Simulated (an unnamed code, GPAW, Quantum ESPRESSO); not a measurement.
# Simulated XPS, UPS and emission spectra of Cs2CdCl4, part 2 of 4

Aim: the valence spectrum of Cs2CdCl4 from He I to hard X-rays, and which orbitals make each feature.

unnamed code, Quantum ESPRESSO 7.5 and GPAW 26.7.0; DFT, PBE, plane-wave PAW, default files, scalar-relativistic (the session's first sound run).

So far. Step 2 (Self-consistent run, DOS and bands): At this level the gap is 3.39 eV on the path.

## Step 3: With spin–orbit coupling

This step: DFT, PBE, plane-wave PAW, default files, with spin-orbit coupling (unnamed code).

Spin–orbit coupling splits and shifts levels of heavy atoms, so the bands are solved again with spinors.

input.yaml reads:

```yaml
crystal:
  lattice:
    - [-2.63, 2.63, 8.44]
    - [2.63, -2.63, 8.44]
    - [2.63, 2.63, -8.44]
  atoms:
    - { symbol: Cs, position: [0.643, 0.643, 0.0] }
    - { symbol: Cs, position: [0.357, 0.357, 0.0] }
    - { symbol: Cd, position: [0.0, 0.0, 0.0] }
    - { symbol: Cl, position: [0.0, 0.5, 0.5] }
    - { symbol: Cl, position: [0.5, 0.0, 0.5] }
    - { symbol: Cl, position: [0.851, 0.851, 0.0] }
    - { symbol: Cl, position: [0.149, 0.149, 0.0] }
kpoints:
  mp_grid: { grid: [6, 6, 6] }
  band_path:
    path:
      - [[0.0, 0.0, 0.0], [0.0, 0.0, 0.5], [0.25, 0.25, 0.25], [0.0, 0.5, 0.0], [0.0, 0.0, 0.0], [0.5, 0.5, -0.5], [0.274275, 0.725725, -0.274275]]
      - [[-0.274275, 0.274275, 0.274275], [0.0, 0.0, 0.0]]
      - [[0.0, 0.0, 0.5], [-0.048551, 0.048551, 0.5]]
      - [[0.5, 0.5, -0.048551], [0.5, 0.5, -0.5]]
    npoints: 10
scf:
  occupations: { method: fermi_dirac, width: 0.02 }
  n_extra_bands: 36
hamiltonian:
  xc: pbe
  pseudopotentials: { kind: paw_fr }
output:
  forces: true
  stress: true
  dos:
    projected: true
    de: 0.05
    e_range: [-30, 12]
    nscf_kmesh: { grid: [12, 12, 12] }
    method: { smearing: { sigma: 0.08, scheme: gaussian } }
  fatbands: true
magnetization:
  noncollinear: true
  spin_orbit: true
```

Run with:

```sh
$ dft run input.yaml --threads 4 --pin off --max-ram 12288MiB --backend cpu --events-out ev --progress --plain --runs-dir out
```

Numbers of over 12 decimals in the logs are rounded to 6 here.

The program printed:

```text
basis.fft_grid_basis auto: the FFT boxes are laid along the combinations [[1, 0, 1], [0, 1, 1], [0, 0, 1]] of the cell's own vectors, 5.260, 5.260 and 9.223 Å long. The dense box has 36×36×64 points. Along the cell's own vectors, as sized, it would have 64×64×64, 3.16 times as many. Of the 16 symmetry operations that the crystal satisfies within crystal.symmetry.tolerance (time reversal apart; of a slab, those that k [...]
scf.n_extra_bands = 36 over 66 filled bands (N_el = 66.0): the run solves 102 bands
Engine: dft, x86_64-unknown-linux-gnu
Pseudopotentials: kind: paw_fr
Pseudopotential: Cs, paw_fr, valence charge 9, recommended cutoff 420 eV (normal), Cs.paw#standard-fr
Pseudopotential: Cd, paw_fr, valence charge 20, recommended cutoff 420 eV (normal), Cd.paw#standard-fr
Pseudopotential: Cl, paw_fr, valence charge 7, recommended cutoff 420 eV (normal), Cl.paw#standard-fr
Functional definition: PBE
  parameter kappa = 0.804
  parameter beta = 0.066725
  exchange = pbe_x(kappa = kappa, mu = beta*pi^2/3)
  correlation = pbe_c(beta = beta)
non-collinear run that drives no moment, with spin-orbit: no starting moment large enough to seed its density (crystal.atoms[].spin), no starting occupations that ask for one, no magnetisation constraint and no magnetic field, so the semilocal B_xc is pinned to zero
Crystal: 7 atoms, lattice volume = 233.515 Å³
Basis set: ecut = 420 eV, 4589 PW (Γ), FFT grids on a1+a3, a2+a3, a3, exchange–correlation on 72×72×128 points (8 copies of the dense FFT grid, shifted against one another)
Bands: 102, of which v1, the nominal top of the filled ones, is band 66 counted from 1 (65 counted from 0)
Symmetry: 16 space group operations + 16 with time reversal
Magnetic group: BNS 139.532 (UNI 1192), of the structure as read, at distance tolerance 6.2e-5 Å
k-points: 30 of 216
Projection manifold: j_resolved (fully-relativistic pseudo-atomic orbitals)
Non-local potential: Cs, projectors of the file, l = 0: 3, l = 1: 4, l = 2: 4, l = 3: 4
Non-local potential: Cd, projectors of the file, l = 0: 3, l = 1: 4, l = 2: 4, l = 3: 2
Non-local potential: Cl, projectors of the file, l = 0: 2, l = 1: 4, l = 2: 4
PAW form: soft (Blöchl's): semilocal exchange-correlation on the pseudo side does not see the compensation charge
PAW one-centre angular grid: Cs, 194 points (default); XC on 64 Gauss nodes
PAW one-centre angular grid: Cd, 590 points (default); XC on 64 Gauss nodes
PAW one-centre angular grid: Cl, 110 points (default); XC on 64 Gauss nodes
Initial density: superposition of atomic densities (chi_scale 0.1, normalization cell, long waves kept (reshape's long-wave potential 0.10 eV rms))
Initial wavefunctions: pseudopotential atomic-orbital guess
Functional: x = pbe(κ = 0.804, μ = 0.219515), c = pbe(β = 0.066725)
SCF iter   1: F=—  HF=-23939.326265 eV  |F-HF|=—  |Δ(HF+E_count)|=         —  Δρ=4.42e-2  dr2=6.81e0  dr2_m=0.00e0 (ungated)  ethr=3.10e-3  |M|=0.00e0 ∫|m|=0.00e0 μB  |m|>n=0.0e0 m-floor=0.0e0 τ_xc=0.0e0  β_m=0.30  ⟨swp⟩=7.7  Hψ=7940  notcnv=0  defer=414
preconditioner: auto → Resta (q_TF=auto, 2.210 Å⁻¹)  ε∞=2.9  [insulator: Δε(μ)=2.351 eV  Ē_g=12.821 eV  σ=0.020 eV  W_gap=1.00  n_scr=32 (ndim 8)  ℏωp=17.9 eV  f_vac=0.048  D(μ)=0.00/eV (n_scr^D=0)  ε∞_Penn≈2.9]
spin=Noncollinear: Resta preconditioning applied to the charge; magnetization (m_x, m_y, m_z) channels mix plain (no charge-response kernel on spin).
SCF iter   2: F=—  HF=-23937.588332 eV  |F-HF|=—  |Δ(HF+E_count)|=    1.74e0  Δρ=2.29e-2  dr2=2.31e0  dr2_m=0.00e0 (ungated)  ethr=3.10e-3  |M|=0.00e0 ∫|m|=0.00e0 μB  |m|>n=0.0e0 m-floor=0.0e0 τ_xc=0.0e0  β_m=0.48  ⟨swp⟩=2.3  Hψ=2474  notcnv=0  defer=908
SCF iter   3: F=—  HF=-23936.720558 eV  |F-HF|=—  |Δ(HF+E_count)|=   8.68e-1  Δρ=5.68e-3  dr2=1.81e-1  dr2_m=0.00e0 (ungated)  ethr=3.10e-3  |M|=0.00e0 ∫|m|=0.00e0 μB  |m|>n=0.0e0 m-floor=0.0e0 τ_xc=0.0e0  β_m=0.71  ⟨swp⟩=2.9  Hψ=2411  notcnv=0  defer=908
SCF iter   4: F=—  HF=-23936.672132 eV  |F-HF|=—  |Δ(HF+E_count)|=   4.84e-2  Δρ=1.49e-3  dr2=6.35e-3  dr2_m=0.00e0 (ungated)  ethr=2.75e-4  |M|=0.00e0 ∫|m|=0.00e0 μB  |m|>n=0.0e0 m-floor=0.0e0 τ_xc=0.0e0  β_m=0.86  ⟨swp⟩=3.1  Hψ=2682  notcnv=0  defer=900
SCF iter   5: F=—  HF=-23936.677391 eV  |F-HF|=—  |Δ(HF+E_count)|=   5.26e-3  Δρ=4.01e-4  dr2=4.02e-4  dr2_m=0.00e0 (ungated)  ethr=9.62e-6  |M|=0.00e0 ∫|m|=0.00e0 μB  |m|>n=0.0e0 m-floor=0.0e0 τ_xc=0.0e0  β_m=0.92  ⟨swp⟩=3.0  Hψ=2064  notcnv=0  defer=900
SCF iter   6: F=—  HF=-23936.677985 eV  |F-HF|=—  |Δ(HF+E_count)|=   5.94e-4  Δρ=1.81e-4  dr2=8.26e-5  dr2_m=0.00e0 (ungated)  ethr=6.10e-7  |M|=0.00e0 ∫|m|=0.00e0 μB  |m|>n=0.0e0 m-floor=0.0e0 τ_xc=0.0e0  β_m=0.85  ⟨swp⟩=2.0  Hψ=2159  notcnv=0  defer=900
SCF iter   7: F=—  HF=-23936.678153 eV  |F-HF|=—  |Δ(HF+E_count)|=   1.69e-4  Δρ=3.36e-5  dr2=4.33e-6  dr2_m=0.00e0 (ungated)  ethr=1.25e-7  |M|=0.00e0 ∫|m|=0.00e0 μB  |m|>n=0.0e0 m-floor=0.0e0 τ_xc=0.0e0  β_m=0.93  ⟨swp⟩=2.0  Hψ=2486  notcnv=0  defer=900
SCF iter   8: F=—  HF=-23936.678166 eV  |F-HF|=—  |Δ(HF+E_count)|=   1.21e-5  Δρ=8.05e-6  dr2=2.48e-7  dr2_m=0.00e0 (ungated)  ethr=6.55e-9  |M|=0.00e0 ∫|m|=0.00e0 μB  |m|>n=0.0e0 m-floor=0.0e0 τ_xc=0.0e0  β_m=0.96  ⟨swp⟩=2.0  Hψ=1921  notcnv=0  defer=900
SCF iter   9: F=-23936.678166 eV  HF=-23936.678166 eV  |F-HF|=5.47e-9  |Δ(HF+E_count)|=   4.35e-7  Δρ=2.41e-6  dr2=2.12e-8  dr2_m=0.00e0 (ungated)  ethr=1.52e-10  |M|=0.00e0 ∫|m|=0.00e0 μB  |m|>n=0.0e0 m-floor=0.0e0 τ_xc=0.0e0  ⟨swp⟩=14.3  Hψ=10189  notcnv=0
SCF 1 converged in 9 iterations: F = -23936.678166 eV  dr2 = 2.12e-8
[...]
NSCF: frozen V_eff on 94 k-points
NSCF: frozen V_eff on 163 k-points
```

Elapsed: 18 min, on 4 threads of AMD EPYC 7571, shared host; peak memory 4 GiB.

The run was cut off at the time limit after its SCF cycle had converged; no result of it is taken.

## Step 4: With PBEsol

This step: DFT, PBEsol, plane-wave PAW, default files, scalar-relativistic (unnamed code).

The run is repeated with PBEsol on the same cell, to see how much the levels hang on the functional.

Edit input.yaml of step 3 so:

```diff
@@ -24,6 +24,6 @@
   occupations: { method: fermi_dirac, width: 0.02 }
-  n_extra_bands: 36
+  n_extra_bands: 18
 hamiltonian:
-  xc: pbe
-  pseudopotentials: { kind: paw_fr }
+  xc: pbesol
+  pseudopotentials: { kind: paw }
 output:
@@ -36,6 +36,2 @@
     nscf_kmesh: { grid: [12, 12, 12] }
-    method: { smearing: { sigma: 0.08, scheme: gaussian } }
   fatbands: true
-magnetization:
-  noncollinear: true
-  spin_orbit: true
```

The program printed:

```text
[...]
Crystal: 7 atoms, lattice volume = 233.515 Å³
Basis set: ecut = 420 eV, 4589 PW (Γ), FFT grids on a1+a3, a2+a3, a3, exchange–correlation on 72×72×128 points (8 copies of the dense FFT grid, shifted against one another)
Bands: 51, of which v1, the nominal top of the filled ones, is band 33 counted from 1 (32 counted from 0)
Symmetry: 16 space group operations
[...]
k-points: 30 of 216
[...]
SCF iter   1: F=—  HF=-23610.427386 eV  |F-HF|=—  |Δ(HF+E_count)|=         —  Δρ=3.68e-3  dr2=4.12e-2  ethr=1.77e-3  ⟨swp⟩=7.7  Hψ=7432  notcnv=0  defer=112
[...]
SCF iter   7: F=-23610.415626 eV  HF=-23610.415626 eV  |F-HF|=4.01e-9  |Δ(HF+E_count)|=   1.16e-7  Δρ=1.80e-6  dr2=1.06e-8  ethr=1.52e-10  ⟨swp⟩=12.4  Hψ=8128  notcnv=0
SCF 1 converged in 7 iterations: F = -23610.415626 eV  dr2 = 1.06e-8
[...]
NSCF: frozen V_eff on 94 k-points
[...]
SCF converged after 7 iterations
Free energy (F): -23610.415626 eV
[...]
Internal energy: -23610.415626 eV  (E = F + TS)
E sigma→0 (E₀):  -23610.415626 eV
Fermi energy:    4.437767 eV
[...]
--- Forces (eV/Å), atoms counted from 1 ---
  atom   1  Cs     0.00000000    -0.00000000    -0.12629801
  atom   2  Cs     0.00000000     0.00000000     0.12629801
  atom   3  Cd     0.00000000     0.00000000     0.00000000
  atom   4  Cl     0.00000000     0.00000000     0.00000000
  atom   5  Cl     0.00000000     0.00000000     0.00000000
  atom   6  Cl    -0.00000000     0.00000000    -0.36684226
  atom   7  Cl     0.00000000    -0.00000000     0.36684226
  max |Σ_I F_I| component: 5.55e-17 eV/Å
--- Stress (GPa, compression-positive) ---
       -0.138943       0.000000       0.000000
        0.000000      -0.138943       0.000000
        0.000000       0.000000       0.379487
  P = ⅓ Tr σ = 0.0339 GPa (0.339 kbar)
--- Band table (eV; the first three rows and the last of 30) ---
  k-point 0: bands = [... 29 lower, 2.0052, 2.1025, 2.1952, 2.1952, 6.0480, 7.9430, 8.9078, 9.1322, ... 14 higher]
  k-point 1: bands = [... 29 lower, 2.1229, 2.1292, 2.2452, 2.2813, 6.6602, 8.4279, 8.8746, 9.6225, ... 14 higher]
  k-point 2: bands = [... 29 lower, 2.2562, 2.3447, 2.4615, 2.4955, 7.9829, 8.8102, 9.0185, 9.6871, ... 14 higher]
  k-point 29: bands = [... 29 lower, 2.0179, 2.0179, 2.2104, 2.2104, 6.3504, 8.1942, 8.3457, 8.9408, ... 14 higher]
```

Elapsed: 77 s, on 4 threads; peak memory 1.3 GiB.

Numbers from this step:

* free energy: -23610.4156 eV
* Fermi energy: 4.438 eV
* pressure: 0.03387 GPa
* gap on the k-mesh: 3.257 eV
* share of occupied states in no projected shell: 0.0052 of the occupied states in the window
* gap on the path: 3.257 eV
* least direct gap on the path: 3.853 eV

Electronic bands along the path, in eV, zero at the valence-band maximum; v1 is the highest filled band, c1 the lowest empty one:

| point | v4 | v3 | v2 | v1 | c1 | c2 | c3 |
| --- | --- | --- | --- | --- | --- | --- | --- |
| Γ | -0.79 | -0.69 | -0.60 | -0.60 | 3.26 | 5.15 | 6.12 |
| halfway | -0.59 | -0.50 | -0.47 | -0.46 | 4.50 | 5.96 | 6.14 |
| X | -0.40 | -0.39 | -0.12 | 0.00 | 5.49 | 6.32 | 6.33 |
| halfway | -0.40 | -0.40 | -0.13 | 0.00 | 5.55 | 6.01 | 6.34 |
| P | -0.44 | -0.40 | -0.14 | 0.00 | 5.73 | 5.73 | 6.35 |
| halfway | -0.58 | -0.58 | -0.42 | -0.11 | 5.60 | 6.07 | 6.10 |
| N | -0.79 | -0.77 | -0.39 | -0.11 | 5.22 | 6.19 | 6.48 |
| halfway | -0.86 | -0.69 | -0.52 | -0.45 | 4.01 | 5.73 | 6.16 |
| Γ | -0.79 | -0.69 | -0.60 | -0.60 | 3.26 | 5.15 | 6.12 |
| halfway | -0.78 | -0.78 | -0.59 | -0.59 | 3.43 | 5.22 | 5.73 |
| M | -0.77 | -0.77 | -0.58 | -0.58 | 3.56 | 5.40 | 5.55 |
| halfway | -0.85 | -0.66 | -0.52 | -0.43 | 4.02 | 5.70 | 5.95 |
| S | -0.80 | -0.78 | -0.40 | -0.10 | 5.10 | 6.29 | 6.37 |
| jump to S0 | -0.80 | -0.78 | -0.40 | -0.10 | 5.10 | 6.29 | 6.37 |
| halfway | -0.84 | -0.70 | -0.49 | -0.44 | 4.12 | 5.83 | 6.21 |
| Γ | -0.79 | -0.69 | -0.60 | -0.60 | 3.26 | 5.15 | 6.12 |
| jump to X | -0.40 | -0.39 | -0.12 | 0.00 | 5.49 | 6.32 | 6.33 |
| halfway | -0.41 | -0.39 | -0.12 | -0.01 | 5.50 | 6.24 | 6.36 |
| R | -0.42 | -0.39 | -0.13 | -0.05 | 5.55 | 6.16 | 6.22 |
| jump to G | -0.42 | -0.39 | -0.13 | -0.05 | 5.55 | 6.16 | 6.22 |
| halfway | -0.57 | -0.55 | -0.48 | -0.42 | 4.40 | 5.74 | 6.24 |
| M | -0.77 | -0.77 | -0.58 | -0.58 | 3.56 | 5.40 | 5.55 |

Of the projections kept (Cs s, Cs p, Cd s, Cd d, Cl s, Cl p, not projected), the largest for each band there; the rest of the weight can lie on other orbitals:

| point | v4 | v3 | v2 | v1 | c1 | c2 | c3 |
| --- | --- | --- | --- | --- | --- | --- | --- |
| Γ | Cl p 0.96 | Cl p 0.95 | Cl p 0.98 | Cl p 0.98 | Cd s 0.43 | Cs s 0.62 | not projected 0.99 |
| X | Cl p 1.00 | Cl p 0.99 | Cl p 0.88 | Cl p 0.88 | not projected 1.00 | not projected 0.99 | not projected 0.59 |
| P | Cl p 0.99 | Cl p 1.00 | Cl p 0.88 | Cl p 0.88 | not projected 1.00 | not projected 1.00 | not projected 0.76 |
| N | Cl p 0.99 | Cl p 0.97 | Cl p 0.99 | Cl p 0.88 | Cd s 0.53 | not projected 0.52 | Cs s 0.50 |
| Γ | Cl p 0.96 | Cl p 0.95 | Cl p 0.98 | Cl p 0.98 | Cd s 0.43 | Cs s 0.62 | not projected 0.99 |
| M | Cl p 0.97 | Cl p 0.97 | Cl p 0.98 | Cl p 0.98 | Cd s 0.62 | Cs s 0.79 | not projected 1.00 |

Maxima picked by a test of local sharpness, so broad peaks and shoulders can be missing; peaks within 0.45 eV of a curve's cut are left out. Valence peaks, by row:

| photon energy (eV) | binding energy (eV) | height (% of the maximum within 13 eV) | main shell | its share (%) |
| --- | --- | --- | --- | --- |
| 21.2 | 6.149 | 100 | Cs 5p | 85.1 |
| 21.2 | 3.249 | 6.893 | Cl 3p | 81.93 |
| 21.2 | 1.999 | 24.27 | Cl 3p | 97.03 |
| 21.2 | 0.9994 | 75.33 | Cl 3p | 99.12 |
| 21.2 | 0.5494 | 72.13 | Cl 3p | 99.11 |
| 100 | 19.35 | 4.307 | Cs 5s | 93.02 |
| 100 | 12.95 | 23.96 | Cl 3s | 97.5 |
| 100 | 6.249 | 52.1 | Cd 4d | 57.15 |
| 100 | 3.249 | 8.807 | Cl 3p | 85.04 |
| 100 | 1.999 | 32.08 | Cl 3p | 97.35 |
| 100 | 0.9994 | 100 | Cl 3p | 99.02 |
| 100 | 0.5494 | 95.78 | Cl 3p | 98.99 |
| 1487 | 19.35 | 6.331 | Cs 5s | 96.48 |
| 1487 | 12.95 | 16.18 | Cl 3s | 94.09 |
| 1487 | 6.249 | 100 | Cd 4d | 61.58 |
| 1487 | 1.999 | 6.953 | Cl 3p | 79.68 |
| 1487 | 0.9994 | 19.3 | Cl 3p | 91.03 |
| 1487 | 0.5494 | 18.64 | Cl 3p | 90.21 |
| 2984 | 19.35 | 9.958 | Cs 5s | 97.59 |
| 2984 | 12.95 | 18.52 | Cl 3s | 94.85 |
| 2984 | 6.199 | 100 | Cs 5p | 55.97 |
| 2984 | 1.999 | 4.809 | Cl 3p | 72.28 |
| 2984 | 0.9994 | 12.52 | Cl 3p | 87.99 |
| 2984 | 0.5494 | 12.06 | Cl 3p | 87.5 |
| 8048 | 19.35 | 20.32 | Cs 5s | 98.71 |
| 8048 | 12.95 | 21.19 | Cl 3s | 94.78 |
| 8048 | 6.149 | 100 | Cs 5p | 80.15 |
| 8048 | 1.399 | 5.127 | Cl 3p | 60.52 |
| 8048 | 0.9994 | 6.317 | Cl 3p | 80.89 |
| 8048 | 0.5494 | 5.964 | Cl 3p | 82.03 |

Spectra as before, but with a recipe of its own (widths, and in some runs the light), which changes peak heights and what is resolved: Gaussian 0.1 eV, Lorentzian 0.1 eV plus 0.08 times the binding energy, unpolarised light, analyser at 54.7°, Fermi edge at 20 K; some photon energies differ too.

Side by side:

| quantity | this run | base run | difference |
| --- | --- | --- | --- |
| gap on the path (eV) | 3.2569 | 3.3872 | -0.130 |
| least direct gap on the path (eV) | 3.8528 | 3.973 | -0.120 |
| gap on the k-mesh (eV) | 3.2569 | 3.3872 | -0.130 |

The two runs differ clearly in the gap on the k-mesh: 3.26 eV against 3.39 eV.

At this level the gap is 3.26 eV on the path.

## Step 5: With LDA

This step: DFT, LDA, plane-wave PAW, default files, scalar-relativistic (unnamed code).

The run is repeated with LDA on the same cell, to see how much the levels hang on the functional.

Edit input.yaml of step 4 so:

```diff
@@ -26,3 +26,3 @@
 hamiltonian:
-  xc: pbesol
+  xc: lda
   pseudopotentials: { kind: paw }
```

The program printed:

```text
[...]
Crystal: 7 atoms, lattice volume = 233.515 Å³
Basis set: ecut = 420 eV, 4589 PW (Γ), FFT grids on a1+a3, a2+a3, a3
Bands: 51, of which v1, the nominal top of the filled ones, is band 33 counted from 1 (32 counted from 0)
Symmetry: 16 space group operations
[...]
k-points: 30 of 216
[...]
SCF iter   1: F=—  HF=-23315.445366 eV  |F-HF|=—  |Δ(HF+E_count)|=         —  Δρ=6.28e-3  dr2=8.98e-2  ethr=1.77e-3  ⟨swp⟩=7.6  Hψ=7339  notcnv=0  defer=121
[...]
SCF iter   7: F=-23315.415029 eV  HF=-23315.415029 eV  |F-HF|=2.15e-8  |Δ(HF+E_count)|=   4.31e-7  Δρ=4.00e-6  dr2=5.53e-8  ethr=1.52e-10  ⟨swp⟩=12.5  Hψ=8449  notcnv=0
SCF 1 converged in 7 iterations: F = -23315.415029 eV  dr2 = 5.53e-8
[...]
SCF converged after 7 iterations
Free energy (F): -23315.415029 eV
[...]
Internal energy: -23315.415029 eV  (E = F + TS)
E sigma→0 (E₀):  -23315.415029 eV
Fermi energy:    4.160590 eV
[...]
--- Forces (eV/Å), atoms counted from 1 ---
  atom   1  Cs     0.00000000     0.00000000    -0.17611924
  atom   2  Cs     0.00000000    -0.00000000     0.17611924
  atom   3  Cd     0.00000000     0.00000000     0.00000000
  atom   4  Cl     0.00000000     0.00000000     0.00000000
  atom   5  Cl     0.00000000     0.00000000     0.00000000
  atom   6  Cl     0.00000000     0.00000000    -0.22156304
  atom   7  Cl    -0.00000000    -0.00000000     0.22156304
  max |Σ_I F_I| component: 2.78e-17 eV/Å
--- Stress (GPa, compression-positive) ---
       -1.655142       0.000000      -0.000000
        0.000000      -1.655142       0.000000
        0.000000      -0.000000      -1.274924
  P = ⅓ Tr σ = -1.5284 GPa (-15.284 kbar)
--- Band table (eV; the first three rows and the last of 30) ---
  k-point 0: bands = [... 29 lower, 1.8100, 1.9095, 2.0064, 2.0064, 5.6838, 7.4908, 8.4834, 8.7765, ... 14 higher]
  k-point 1: bands = [... 29 lower, 1.9143, 1.9362, 2.0578, 2.0939, 6.3086, 7.9700, 8.4556, 9.2740, ... 14 higher]
  k-point 2: bands = [... 29 lower, 2.0627, 2.1577, 2.2739, 2.2901, 7.6484, 8.3690, 8.5889, 9.3610, ... 14 higher]
  k-point 29: bands = [... 29 lower, 1.8241, 1.8241, 2.0227, 2.0227, 6.0205, 7.7076, 7.9324, 8.5530, ... 14 higher]
```

Run time: 80 s. Hardware: 4 threads; peak memory 1.3 GiB; 5.2 min of CPU time.

Numbers from this step:

- free energy: -23315.4150 eV
- Fermi energy: 4.161 eV
- pressure: -1.528 GPa
- gap on the k-mesh: 3.082 eV
- share of occupied states in no projected shell: 0.0055 of the occupied states in the window
- gap on the path: 3.083 eV
- least direct gap on the path: 3.677 eV

Electronic bands along the path, in eV, zero at the valence-band maximum; v1 is the highest filled band, c1 the lowest empty one:

| point | v4 | v3 | v2 | v1 | c1 | c2 | c3 | c4 |
| --- | --- | --- | --- | --- | --- | --- | --- | --- |
| Γ | -0.79 | -0.69 | -0.59 | -0.59 | 3.08 | 4.89 | 5.88 | 6.17 |
| halfway | -0.59 | -0.52 | -0.47 | -0.46 | 4.34 | 5.69 | 5.91 | 7.02 |
| X | -0.39 | -0.39 | -0.14 | 0.00 | 5.30 | 6.07 | 6.18 | 6.31 |
| halfway | -0.40 | -0.39 | -0.14 | 0.00 | 5.36 | 5.82 | 6.19 | 6.54 |
| P | -0.44 | -0.39 | -0.15 | 0.00 | 5.54 | 5.54 | 6.21 | 6.52 |
| halfway | -0.59 | -0.58 | -0.42 | -0.12 | 5.45 | 5.83 | 5.86 | 6.59 |
| N | -0.80 | -0.77 | -0.39 | -0.13 | 5.06 | 5.92 | 6.23 | 7.11 |
| halfway | -0.86 | -0.69 | -0.54 | -0.45 | 3.85 | 5.46 | 5.93 | 6.65 |
| Γ | -0.79 | -0.69 | -0.59 | -0.59 | 3.08 | 4.89 | 5.88 | 6.17 |
| halfway | -0.78 | -0.78 | -0.59 | -0.59 | 3.27 | 4.95 | 5.51 | 6.16 |
| M | -0.78 | -0.78 | -0.58 | -0.58 | 3.42 | 5.11 | 5.33 | 5.95 |
| halfway | -0.86 | -0.66 | -0.52 | -0.43 | 3.87 | 5.40 | 5.72 | 6.47 |
| S | -0.80 | -0.79 | -0.39 | -0.11 | 4.94 | 6.00 | 6.13 | 7.12 |
| jump to S0 | -0.80 | -0.79 | -0.39 | -0.11 | 4.94 | 6.00 | 6.13 | 7.12 |
| halfway | -0.84 | -0.71 | -0.51 | -0.43 | 3.96 | 5.56 | 5.97 | 6.83 |
| Γ | -0.79 | -0.69 | -0.59 | -0.59 | 3.08 | 4.89 | 5.88 | 6.17 |
| jump to X | -0.39 | -0.39 | -0.14 | 0.00 | 5.30 | 6.07 | 6.18 | 6.31 |
| halfway | -0.39 | -0.39 | -0.14 | -0.01 | 5.31 | 6.01 | 6.24 | 6.24 |
| R | -0.41 | -0.39 | -0.14 | -0.05 | 5.35 | 5.94 | 6.09 | 6.35 |
| jump to G | -0.41 | -0.39 | -0.14 | -0.05 | 5.35 | 5.94 | 6.09 | 6.35 |
| halfway | -0.57 | -0.55 | -0.48 | -0.43 | 4.25 | 5.46 | 6.00 | 6.62 |
| M | -0.78 | -0.78 | -0.58 | -0.58 | 3.42 | 5.11 | 5.33 | 5.95 |

Of the projections kept (Cs s, Cs p, Cd s, Cd d, Cl s, Cl p, not projected), the largest for each band there; the rest of the weight can lie on other orbitals:

| point | v4 | v3 | v2 | v1 | c1 | c2 | c3 | c4 |
| --- | --- | --- | --- | --- | --- | --- | --- | --- |
| Γ | Cl p 0.96 | Cl p 0.94 | Cl p 0.98 | Cl p 0.98 | Cd s 0.41 | Cs s 0.59 | not projected 0.99 | not projected 1.00 |
| X | Cl p 1.00 | Cl p 0.99 | Cl p 0.88 | Cl p 0.88 | not projected 1.00 | not projected 0.99 | not projected 0.56 | not projected 0.99 |
| P | Cl p 0.99 | Cl p 1.00 | Cl p 0.88 | Cl p 0.88 | not projected 1.00 | not projected 1.00 | not projected 0.74 | Cd s 0.39 |
| N | Cl p 0.99 | Cl p 0.97 | Cl p 0.98 | Cl p 0.88 | Cd s 0.51 | not projected 0.51 | Cs s 0.50 | not projected 0.95 |
| Γ | Cl p 0.96 | Cl p 0.94 | Cl p 0.98 | Cl p 0.98 | Cd s 0.41 | Cs s 0.59 | not projected 0.99 | not projected 1.00 |
| M | Cl p 0.97 | Cl p 0.97 | Cl p 0.97 | Cl p 0.97 | Cd s 0.61 | Cs s 0.78 | not projected 1.00 | not projected 0.47 |

The two runs compared:

| quantity | this run | base run | difference |
| --- | --- | --- | --- |
| gap on the path (eV) | 3.0825 | 3.3872 | -0.305 |
| least direct gap on the path (eV) | 3.6773 | 3.973 | -0.296 |
| gap on the k-mesh (eV) | 3.0825 | 3.3872 | -0.305 |

The two runs differ clearly in the gap on the k-mesh: 3.08 eV against 3.39 eV.

At this level the gap is 3.08 eV on the path.

(Continued in part 3 of 4.)

[Logs are printed without paths, hosts, clocks, repeated set-up lines and the standing remarks that a program may print on its own settings, such as how far it seeks lower states.]

[Hosts, paths, dates, database ids (printed as entryN), source tags and the programs' standing remarks are cut or masked in the printed files.]

[Maps of the electrostatic potential energy from the unnamed code leave out the sawtooth potential of an applied field or a dipole correction, so their vacuum need not be flat; work functions include it.]

[Peak lists hold at most the 14 tallest peaks of each spectrum; further lines can be left out.]
